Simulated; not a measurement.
# Band gap of BiPO4 (P2_1/m) from density functionals to GW, part 2 of 2

Aim: the gap of BiPO4 (P2_1/m) at several levels of theory on one structure, with the time that each takes.

Density functionals, hybrids and G0W0, plane waves, PAW. Known limits of the many-body steps: finite bands, screening cutoff and k mesh; no spin-orbit coupling in G0W0.

So far. Step 5 (HSE06+SOC on the 4×2×4 mesh): Over mesh and listed points the gap is 4.608 eV, from k = (0.000, 0.450, 0.500) to k = (0.000, 0.000, 0.500). The least direct gap found is 4.746 eV, at k = (0.000, 0.450, 0.500). On the 4×2×4 mesh alone the same run gives 4.616 eV, so that mesh misses an edge of HSE06+SOC: 4.616 − 4.608 = +0.008 eV.

In doubt: masses and optical values from hybrid runs of this build are listed as unsure (step 7), which bears on the screening that GW takes from such a start.

### Step 7. G0W0@HSE06, 4×4×4 mesh, 1114 empty bands, screening to 210 eV, hard PAW files

This step: G0W0 on HSE06, plane waves, PAW.

Contents of input.yaml:

```yaml
crystal:
  lattice:
    - [4.709, 0.0, 0.0]
    - [0.0, 7.073, 0.0]
    - [-0.5294454425, 0.0, 4.8421409029]
  atoms:
    - { symbol: Bi, position: [0.1651386475, 0.75, 0.1373473353] }
    - { symbol: Bi, position: [0.8348613525, 0.25, 0.8626526647] }
    - { symbol: P, position: [0.3076936841, 0.25, 0.3743770465] }
    - { symbol: P, position: [0.6923063159, 0.75, 0.6256229535] }
    - { symbol: O, position: [0.2364312772, 0.25, 0.6771670798] }
    - { symbol: O, position: [0.7635687228, 0.75, 0.3228329202] }
    - { symbol: O, position: [0.3654192407, 0.75, 0.6056673869] }
    - { symbol: O, position: [0.6345807593, 0.25, 0.3943326131] }
    - { symbol: O, position: [0.175100341, 0.4203599195, 0.2096468278] }
    - { symbol: O, position: [0.824899659, 0.9203599195, 0.7903531722] }
    - { symbol: O, position: [0.824899659, 0.5796400805, 0.7903531722] }
    - { symbol: O, position: [0.175100341, 0.0796400805, 0.2096468278] }
kpoints:
  mp_grid: { grid: [4, 4, 4] }
hamiltonian:
  xc: hse06
  pseudopotentials: { kind: paw, source: dft }
scf:
  occupations: { method: fixed }
gw:
  n_empty_bands: 1114
  ecut_chi: 210.0
  qp_bands: [v4, c4]
  qp_kpoints: band_edges
  screening: { model: contour_deformation }
```

Command:

```bash
> dft run input.yaml --threads 16 --pin off --max-ram 82944MiB --backend cuda --events-out ev --progress --plain --runs-dir out --devices 1 --max-vram 78GiB
```

Numbers of over 12 decimals in the logs are rounded to 6 here.

The program printed:

```text
GPUs: using 1 of 1 available (devices: 1).
[...]
Crystal: 12 atoms, lattice volume = 161.276 Å³
Basis set: ecut = 930 eV, 10371 PW (Γ)
Bands: 64, of which v1, the nominal top of the filled ones, is band 52 counted from 1 (51 counted from 0)
Symmetry: 4 space group operations
[...]
k-points: 30 of 64
[...]
22    53     12.1498   -10.3380    -3.6243   -14.4590  0.8484    12.6479    12.6464  root
    22    54     12.2253   -10.2871    -3.7054   -14.5070  0.8482    12.7415    12.7399  root
    22    55     13.5300   -11.0334    -3.8447   -15.4469  0.8397    14.1011    14.0989  root
[...]
29    53     12.5792   -10.5182    -3.6605   -14.6939  0.8468    13.0961    13.0945  root
    29    54     12.5792   -10.5182    -3.6605   -14.6939  0.8468    13.0961    13.0945  root
    29    55     12.9871   -11.0733    -3.7684   -15.4144  0.8414    13.5620    13.5598  root
    29    56     12.9871   -11.0733    -3.7684   -15.4144  0.8414    13.5620    13.5598  root
```

Wall time 11 min (1 × NVIDIA GB200 (shared by 2 runs) with 16 threads of Arm Neoverse V2, shared host); peak memory 15 GiB; 23 min of CPU time.

This step gave:

- bands summed: 1166
- RPA ε∞ on this mesh (eigenvalues): 3.061, 3.163, 3.418
- plane waves in the screening matrix: 1121
- G0W0 gap over the corrected points: 6.223 eV
- k of the valence top: 0, -0.5, -0.5
- k of the conduction bottom: 0, 0, -0.5
- starting gap on the mesh: 5.259 eV
- Z at the valence top: 0.8101
- Z at the conduction bottom: 0.8551
- least direct G0W0 gap over the corrected points: 6.534 eV

Over 19 of 30 irreducible mesh points the G0W0 gap is 6.223 eV, from k = (0.000, -0.500, -0.500) to k = (0.000, 0.000, -0.500). The HSE06 gap of this run on the mesh is 5.259 eV. The two states that bound the G0W0 gap lie that far apart at the start, so the correction of the gap is 6.223 − 5.259 = +0.964 eV. G0W0@HSE06 against G0W0@r2SCAN with 1166 bands: 6.223 − 5.869 = +0.354 eV. The runs also differ in plane-wave cutoff (1050 eV and 930 eV), so how much of this comes from the start alone is not known.

### Step 8. The ladder

Each gap is the least one over the points named; times are wall times on shared hosts, not benchmarks. A G0W0 time includes the run's own self-consistent start. Runs with listed points see these and the mesh alone, so an edge that moves elsewhere is missed. Rows marked * are further runs, not shown as steps, whose inputs differ from the G0W0 step on the same start in the columns given; solver thresholds can differ too. Symmetry makes (0.000, 0.000, 0.500) and (0.000, 0.000, -0.500) one point.

| level | mesh | files, cutoff | bands summed, screening | points | gap (eV) | valence top | conduction bottom | least direct gap (eV) | time |
| --- | --- | --- | --- | --- | --- | --- | --- | --- | --- |
| r2SCAN | 6×4×6 | soft_2 PAW, 500 eV | - | mesh and path | 4.504 | (0.000, 0.450, 0.500) | (0.000, 0.000, 0.500) | 4.773 | 2.7 s |
| r2SCAN+SOC | 6×4×6 | soft_2 PAW, 500 eV | - | mesh and listed points | 3.859 | (0.000, 0.450, 0.500) | (0.000, 0.000, 0.500) | 3.981 | 7 s |
| HSE06 | 4×2×4 | soft_2 PAW, 420 eV | - | mesh and listed points | 5.246 | (0.000, 0.450, 0.500) | (0.000, 0.000, 0.500) | 5.547 | 8.8 s |
| HSE06+SOC | 4×2×4 | soft_2 PAW, 420 eV | - | mesh and listed points | 4.608 | (0.000, 0.450, 0.500) | (0.000, 0.000, 0.500) | 4.746 | 34 s |
| G0W0@r2SCAN* | 4×4×4 | hard PAW, 1050 eV | 594, 130 eV | 21 of 30 irreducible mesh points | 5.709 | (0.000, -0.500, -0.500) | (0.000, 0.000, -0.500) | 6.016 | 2.7 min |
| G0W0@r2SCAN | 4×4×4 | hard PAW, 1050 eV | 1166, 210 eV | 21 of 30 irreducible mesh points | 5.869 | (0.000, -0.500, -0.500) | (0.000, 0.000, -0.500) | 6.166 | 4.7 min |
| G0W0@r2SCAN* | 6×4×6 | hard PAW, 1050 eV | 594, 130 eV | 45 of 60 irreducible mesh points | 5.701 | (0.000, -0.500, -0.500) | (0.000, 0.000, -0.500) | 6.007 | 7.5 min |
| G0W0@HSE06 | 4×4×4 | hard PAW, 930 eV | 1166, 210 eV | 19 of 30 irreducible mesh points | 6.223 | (0.000, -0.500, -0.500) | (0.000, 0.000, -0.500) | 6.534 | 11 min |

### Step 9. Summary of results

| Item | Value |
| --- | --- |
| r2SCAN, over mesh and path | 4.504 eV |
| r2SCAN+SOC, over mesh and listed points | 3.859 eV |
| HSE06, over mesh and listed points | 5.246 eV |
| HSE06+SOC, over mesh and listed points | 4.608 eV |
| G0W0@r2SCAN (1166 bands, 4×4×4), over 21 of 30 irreducible mesh points | 5.869 eV |
| G0W0@HSE06, over 19 of 30 irreducible mesh points | 6.223 eV |
| known limits | finite bands, screening cutoff and k mesh; no spin-orbit coupling in G0W0 |

In words: The rows run from 3.859 eV (r2SCAN+SOC) to 6.223 eV (G0W0@HSE06). They differ in mesh, files, plane-wave cutoff, bands and screening cutoff of G0W0 and the points over which the gap was sought as well as in level, so only pairs that share these are like for like. r2SCAN+SOC against r2SCAN: 3.859 − 4.504 = −0.645 eV, with the same mesh, set of files (read in its fully relativistic form for the spin-orbit run) and cutoff, and both edges at the same k points. The spin-orbit run sees mesh and listed points alone, so its gap is an upper bound: the coupling can move an edge off these points, and the change over the zone, its sign included where it is small, is not known. HSE06+SOC against HSE06: 4.608 − 5.246 = −0.638 eV, with the same mesh, set of files (read in its fully relativistic form for the spin-orbit run) and cutoff, and both edges at the same k points. The spin-orbit run sees mesh and listed points alone, so its gap is an upper bound: the coupling can move an edge off these points, and the change over the zone, its sign included where it is small, is not known. G0W0@r2SCAN (1166 bands, 4×4×4) moves the gap of its own start on the mesh by 5.869 − 4.513 = +1.356 eV, between the same two levels. Over mesh and path, r2SCAN puts the valence top at k = (0.000, 0.450, 0.500), where no G0W0 correction was computed. The G0W0 gap over the whole zone is therefore not known from this run; at its settings it can only be equal to or under the 5.869 eV found, and no correction is carried over from another point. For the start itself the gap is 4.504 eV over mesh and path and 4.513 eV on the mesh of the G0W0 run, in runs that differ in mesh (6×4×6 and 4×4×4), files (soft_2 PAW and hard PAW) and plane-wave cutoff (500 eV and 1050 eV). G0W0@HSE06 moves the gap of its own start on the mesh by 6.223 − 5.259 = +0.964 eV, between the same two levels. Over mesh and listed points, HSE06 puts the valence top at k = (0.000, 0.450, 0.500), where no G0W0 correction was computed. The G0W0 gap over the whole zone is therefore not known from this run; at its settings it can only be equal to or under the 6.223 eV found, and no correction is carried over from another point. For the start itself the gap is 5.246 eV over mesh and listed points and 5.259 eV on the mesh of the G0W0 run, in runs that differ in mesh (4×2×4 and 4×4×4), files (soft_2 PAW and hard PAW) and plane-wave cutoff (420 eV and 930 eV). What spin-orbit coupling does to the G0W0 levels was not computed, so no sum with the G0W0 gap is formed. For G0W0@r2SCAN: from 594 bands and 130 eV to 1166 bands and 210 eV the gap moves by 5.869 − 5.709 = +0.160 eV; bands and screening cutoff rise together, so their parts are not told apart. Two runs can't test a law of convergence, so the limit is not known. The other G0W0 rows are shown at one basis each (1166 bands), so their distance from the limit is not known here. With the 6×4×6 mesh in place of the 4×4×4 mesh and all else as in the G0W0@r2SCAN row with 594 bands, the gap differs by 5.701 − 5.709 = −0.008 eV, and that of the start by 4.513 − 4.513 = +0.000 eV. The G0W0 runs are scalar-relativistic. G0W0 is shown with one set of atomic data (hard PAW), so the error from the files is not known here. Failed or unusable runs of this series, left out of the table: G0W0@PBE0 (4×4×4 mesh, hard PAW files, 930 eV, 1114 empty bands) reached its time limit after 9.9 min.

[Paths, hosts, dates, memory and timing lines, banners, echoed tables and standing remarks are left out of the program output.]

[Logs are printed without paths, hosts, clocks, repeated set-up lines and the standing remarks that a program may print on its own settings, such as how far it seeks lower states.]

[Runs of the session that timed out or met a known fault of the program may be left out.]

[Cells called generated may have been cut or substituted from an entry of the Crystallography Open Database or the Materials Project.]

[Hosts, paths, dates, database ids (printed as entryN), source tags and the programs' standing remarks are cut or masked in the printed files.]

[Where an RPA ε∞ is given, it is that of the G0W0 mesh and is not shown converged in it. Names of k-points follow the symmetry that the program found, which can be lower than the space group named. Band edges on a path are those of the sampled points; other points can move an edge, and change direct to indirect where valleys lie close.]

[Hybrid gaps are those of their k-mesh and are not shown converged in it.]
